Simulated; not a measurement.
## Tc of IrO2 (P4_2/mnm) from its phonons

Aim: the phonon-mediated transition temperature of IrO2 (P4_2/mnm) at ambient pressure, over a range of μ*. The cell shown first is a relaxed one, from steps not shown here.

Program: an electronic-structure code. Level of theory: DFT PBE, scalar-relativistic, plane waves, PAW; PAW set soft_1. Results are calculated unless marked as measured.

Most raw output is cut from this account.

## (1) The cell after earlier relaxation steps

It takes space group P4_2/mnm (No. 136, tetragonal). The conventional cell has a = 4.529 Å, b = 4.529 Å, c = 3.180 Å, α = 90.00°, β = 90.00°, γ = 90.00°. Nearest to Ir lie 6 O at 1.98 to 2.01 Å. Nearest to O lie 3 Ir at 1.98 to 2.01 Å. Farther neighbours and most contacts between anions are not listed.

Coordinates:

```cif
data_structure
_symmetry_space_group_name_H-M 'P4_2/mnm'
_symmetry_Int_Tables_number 136
_cell_length_a 4.5286
_cell_length_b 4.5286
_cell_length_c 3.1800
_cell_angle_alpha 90.000
_cell_angle_beta 90.000
_cell_angle_gamma 90.000
_cell_volume 65.22
loop_
_atom_site_label
_atom_site_type_symbol
_atom_site_symmetry_multiplicity
_atom_site_Wyckoff_symbol
_atom_site_fract_x
_atom_site_fract_y
_atom_site_fract_z
_atom_site_occupancy
Ir1 Ir 2 a 0.00000 0.00000 0.00000 1
O1 O 4 f 0.30844 0.30844 0.00000 1
```

## (2) Electron–phonon run: q 2×2×2, k 6×6×8, scattering 8×8×12

The run that gives the couplings also evaluates McMillan's and Allen and Dynes's formulas and, where asked, the Eliashberg equations, over a range of μ*.

The input, input.yaml:

```yaml
crystal:
  lattice:
    - [4.5286086696, 0.0, 0.0]
    - [0.0, 4.5286086696, 0.0]
    - [0.0, 0.0, 3.1800389404]
  atoms:
    - { symbol: Ir, position: [0.0, 0.0, 0.0] }
    - { symbol: Ir, position: [0.5, 0.5, 0.5] }
    - { symbol: O, position: [0.3084402974, 0.3084402974, 0.0] }
    - { symbol: O, position: [0.1915597026, 0.8084402974, 0.5] }
    - { symbol: O, position: [0.6915597026, 0.6915597026, 0.0] }
    - { symbol: O, position: [0.8084402974, 0.1915597026, 0.5] }
kpoints:
  mp_grid: { grid: [6, 6, 8] }
hamiltonian:
  xc: pbe
  pseudopotentials: { kind: paw, paw: { folder: soft_1 } }
scf:
  occupations: { method: methfessel_paxton, width: 0.2 }
output:
  eigenvalues: true
phonons:
  method: dfpt
  qmesh: [2, 2, 2]
  temperatures: { t_max: 1000, t_step: 50 }
  qpath:
    path:
      - [[0.0, 0.0, 0.0], [0.0, 0.5, 0.0], [0.5, 0.5, 0.0], [0.0, 0.0, 0.0], [0.0, 0.0, 0.5], [0.0, 0.5, 0.5], [0.5, 0.5, 0.5], [0.0, 0.0, 0.5]]
      - [[0.0, 0.5, 0.0], [0.0, 0.5, 0.5]]
    npoints: 6
  electrical_resistivity:
    mesh: [8, 8, 12]
    temperatures: [20.0, 50.0, 80.0, 100.0, 150.0, 200.0, 273.0, 300.0, 400.0, 500.0, 600.0, 800.0]
  superconductivity: { mesh: [8, 8, 12] }
```

The run is started by

```bash
$ dft run input.yaml --threads 16 --pin off --max-ram 92160MiB --backend cuda --events-out ev --progress --plain --runs-dir out --max-vram 78GiB
```

Run time: 24 s. Hardware: 1 × NVIDIA GB200 with 16 threads of Arm Neoverse V2, shared host; peak memory 1.8 GiB; 4 min of CPU time.

This run has no spin polarisation, although Ir can carry a moment.

This step gave:

- volume per atom: 10.87 Å³/atom
- metallic on mesh: yes
- gap on the k-mesh: 0 eV
- zero point energy: 0.4670 eV/cell
- share of imaginary modes in the plain interpolation between solved wavevectors: 0
- highest frequency, solved or plainly interpolated: 735.4 cm⁻¹
- Debye temperature (second moment): 876 K
- resistivity at 300 K: 10.01 μΩ cm, mean of the axes
- coupling constant λ: 0.1589
- density of states at the Fermi level: 1.487 states/eV a spin and cell
- log mean phonon energy ħω_log: 46.11 meV
- transport coupling constant λ_tr: 0.1759, 0.1759, 0.167 (xx, yy, zz)
- Drude plasma energy: 4.007, 4.007, 3.089 eV (xx, yy, zz)
- resistivity times mean free path: 11.14, 11.14, 16.14 × 10⁻¹⁶ Ω m² (xx, yy, zz)
- second-moment phonon energy ħω₂: 60.78 meV

An empty cell: under 1 mK by a formula, or no transition down to the floor of the Eliashberg search. Transition temperatures:

```csv
μ*,McMillan Tc (K),Allen–Dynes Tc (K)
0.08,-,-
0.1,-,-
0.12,-,-
0.13,-,-
0.14,-,-
0.16,-,-
0.2,-,-
```

## (3) Electron–phonon run: q 2×2×3, k 6×6×9, scattering 12×12×12

The next rung changes the q mesh, which sets the reach of the force constants and couplings; the k mesh of the density and its response; the scattering mesh, which samples the Fermi surface; the phonon self-energy between the q points, now taken in.

input.yaml: that of step 2 with these lines changed.

```diff
@@ -13,3 +13,3 @@
 kpoints:
-  mp_grid: { grid: [6, 6, 8] }
+  mp_grid: { grid: [6, 6, 9] }
 hamiltonian:
@@ -23,3 +23,3 @@
   method: dfpt
-  qmesh: [2, 2, 2]
+  qmesh: [2, 2, 3]
   temperatures: { t_max: 1000, t_step: 50 }
@@ -31,4 +31,4 @@
   electrical_resistivity:
-    mesh: [8, 8, 12]
+    mesh: [12, 12, 12]
     temperatures: [20.0, 50.0, 80.0, 100.0, 150.0, 200.0, 273.0, 300.0, 400.0, 500.0, 600.0, 800.0]
-  superconductivity: { mesh: [8, 8, 12] }
+  superconductivity: { mesh: [12, 12, 12] }
```

Elapsed: 46 s, on 1 × NVIDIA GB200 with 16 threads; peak memory 3.1 GiB.

This step gave:

```yaml
zero_point_energy: 0.4658 eV/cell
highest_frequency_solved_or_plainly_interpolated: 731.9 cm⁻¹
debye_temperature_second_moment: 873 K
resistivity_at_300_k: 9.755 μΩ cm, mean of the axes
coupling_constant_lambda: 0.1576
density_of_states_at_the_fermi_level: 1.492 states/eV a spin and cell
log_mean_phonon_energy_omega_log: 46.45 meV
transport_coupling_constant_lambda_tr: 0.1726, 0.1726, 0.1649 (xx, yy, zz)
drude_plasma_energy: 4.056, 4.056, 3.055 eV (xx, yy, zz)
resistivity_times_mean_free_path: 10.91, 10.91, 16.42 × 10⁻¹⁶ Ω m² (xx, yy, zz)
second_moment_phonon_energy_omega: 60.93 meV
```

An empty cell: under 1 mK by a formula, or no transition down to the floor of the Eliashberg search. Transition temperatures:

```csv
μ*,McMillan Tc (K),Allen–Dynes Tc (K)
0.08,-,-
0.1,-,-
0.12,-,-
0.13,-,-
0.14,-,-
0.16,-,-
0.2,-,-
```

## (4) Resistivity: q 3×3×4, k 9×9×12, scattering 12×12×16

The next rung changes the q mesh, which sets the reach of the force constants and couplings; the k mesh of the density and its response; the scattering mesh, which samples the Fermi surface.

input.yaml: that of step 3 with these lines changed.

```diff
@@ -13,3 +13,3 @@
 kpoints:
-  mp_grid: { grid: [6, 6, 9] }
+  mp_grid: { grid: [9, 9, 12] }
 hamiltonian:
@@ -23,3 +23,3 @@
   method: dfpt
-  qmesh: [2, 2, 3]
+  qmesh: [3, 3, 4]
   temperatures: { t_max: 1000, t_step: 50 }
@@ -31,4 +31,4 @@
   electrical_resistivity:
-    mesh: [12, 12, 12]
+    mesh: [12, 12, 16]
     temperatures: [20.0, 50.0, 80.0, 100.0, 150.0, 200.0, 273.0, 300.0, 400.0, 500.0, 600.0, 800.0]
-  superconductivity: { mesh: [12, 12, 12] }
+  superconductivity: { mesh: [12, 12, 16] }
```

Run time: 1.7 min. Hardware: 1 × NVIDIA GB200 with 16 threads; peak memory 5.6 GiB; 12 min of CPU time.

This step gave:

| Quantity | Value |
| --- | --- |
| zero point energy | 0.4655 eV/cell |
| resistivity at 300 K | 9.629 μΩ cm, mean of the axes |
| coupling constant λ | 0.159 |
| density of states at the Fermi level | 1.502 states/eV a spin and cell |
| log mean phonon energy ħω_log | 46.02 meV |
| transport coupling constant λ_tr | 0.1731, 0.1731, 0.1646 (xx, yy, zz) |
| Drude plasma energy | 4.067, 4.067, 3.091 eV (xx, yy, zz) |
| resistivity times mean free path | 10.9, 10.9, 15.89 × 10⁻¹⁶ Ω m² (xx, yy, zz) |
| second-moment phonon energy ħω₂ | 60.74 meV |

An empty cell: under 1 mK by a formula, or no transition down to the floor of the Eliashberg search. Transition temperatures:

```csv
μ*,McMillan Tc (K),Allen–Dynes Tc (K)
0.08,-,-
0.1,-,-
0.12,-,-
0.13,-,-
0.14,-,-
0.16,-,-
0.2,-,-
```

Eliashberg function α²F against phonon energy; read off at these points:

```csv
phonon energy (meV),α²F,α²F tr
0.4,0,0
2.5,1.0e-4,0
5.3,8.0e-4,3.0e-4
7.5,0.0018,0.0011
10.3,0.004,0.0035
12.4,0.0072,0.0068
15.3,0.0117,0.0131
17.4,0.019,0.0219
19.5,0.0291,0.0342
22.4,0.0432,0.0432
24.5,0.0211,0.0243
27.3,0.0144,0.0177
29.5,0.0127,0.015
32.3,0.021,0.0213
34.4,0.0334,0.029
36.5,0.043,0.0454
39.4,0.0266,0.0272
41.5,0.0293,0.0315
44.4,0.0696,0.0707
46.5,0.0428,0.0444
49.3,0,0
51.5,0,0
54.3,0,0
56.4,0,0
58.6,0,0
61.4,0,0
63.5,0,0
66.4,0.06,0.0453
67.8,0.167,0.164
68.5,0.142,0.148
70.6,0.160,0.147
71.3,0.116,0.116
73.5,0.008,0.0103
75.6,0.0664,0.0673
77.0,0.318,0.271
78.4,0.195,0.226
79.1,0.222,0.270
80.6,0.137,0.182
83.4,0.0685,0.0882
85.5,0.0727,0.0913
87.6,0.281,0.315
88.4,0.149,0.206
90.5,0.172,0.210
```

The Eliashberg function α²F has structure finer than the step of the table below, so its rows give means over 2.5 meV, whole bins alone (the curve runs from 0.355 to 90.5 meV). Peaks (meV: height): α²F 21.65: 0.0597, 45.07: 0.0864, 67.78: 0.167, 72.75: 0.150, 77.00: 0.318, 87.65: 0.281; Ir 21.65: 0.0552, 33.71: 0.0256, 77.00: 0.0099; O 45.07: 0.0814, 67.78: 0.164, 72.75: 0.146, 77.00: 0.308, 87.65: 0.274.

Table of Eliashberg function α²F by phonon energy; means over each step:

```csv
phonon energy (meV),α²F,Ir,O
2.5,1.2e-4,1.1e-4,1.1e-5
5.0,7.4e-4,6.2e-4,1.2e-4
7.5,0.00184,0.00157,2.8e-4
10.0,0.00379,0.00326,5.3e-4
12.5,0.00720,0.00628,9.2e-4
15.0,0.0111,0.00971,0.00137
17.5,0.0187,0.0167,0.00203
20.0,0.0353,0.0323,0.00305
22.5,0.0430,0.0384,0.00460
25.0,0.0220,0.0190,0.00309
27.5,0.0131,0.0122,9.7e-4
30.0,0.0139,0.0109,0.00299
32.5,0.0238,0.0154,0.00835
35.0,0.0388,0.00951,0.0293
37.5,0.0400,0.00331,0.0367
40.0,0.0234,0.00178,0.0216
42.5,0.0371,0.00257,0.0345
45.0,0.0634,0.00444,0.0589
47.5,0.0255,0.00277,0.0227
50.0,3.6e-4,4.6e-5,3.1e-4
52.5,0,0,0
55.0,0,0,0
57.5,0,0,0
60.0,0,0,0
62.5,0,0,0
65.0,0.0126,7.4e-5,0.0125
67.5,0.139,0.00233,0.137
70.0,0.140,0.00355,0.136
72.5,0.0959,0.00251,0.0934
75.0,0.0490,0.00277,0.0462
77.5,0.222,0.00759,0.214
80.0,0.169,0.00537,0.164
82.5,0.0842,0.00346,0.0808
85.0,0.0846,0.00314,0.0814
87.5,0.207,0.00467,0.202
```

## (5) Outcome

```
meshes                        : q 3×3×4, k 9×9×12, scattering 12×12×16
coupling constant λ           : 0.159
log mean phonon energy ħω_log : 46.0 meV
```

In words: In the last run (PBE, q 3×3×4, k 9×9×12, scattering 12×12×16), with λ = 0.16 and ħω_log = 46.0 meV, Tc at μ* = 0.13 is under 1 mK by the formulas. In that run Allen and Dynes's formula gives no transition above 0.05 K at μ* = 0.10 or more. The run's transport test calls it not converged in the mesh; ρ(300 K) moves by 8 % in the component that moves most. Over the runs, λ takes the values 0.159, 0.158 and 0.159, in the order shown. No spin–orbit coupling, which matters for Ir. μ* is a typed number, phonons are harmonic, and spin fluctuations are left out; with λ this near or under μ*(1 + 0.62 λ), the formulas give Tc only to its order of magnitude, or none.

[Logs are printed without paths, hosts, clocks, repeated set-up lines and the standing remarks that a program may print on its own settings, such as how far it seeks lower states.]

[Hosts, paths, dates, database ids (printed as entryN), source tags and the programs' standing remarks are cut or masked in the printed files.]
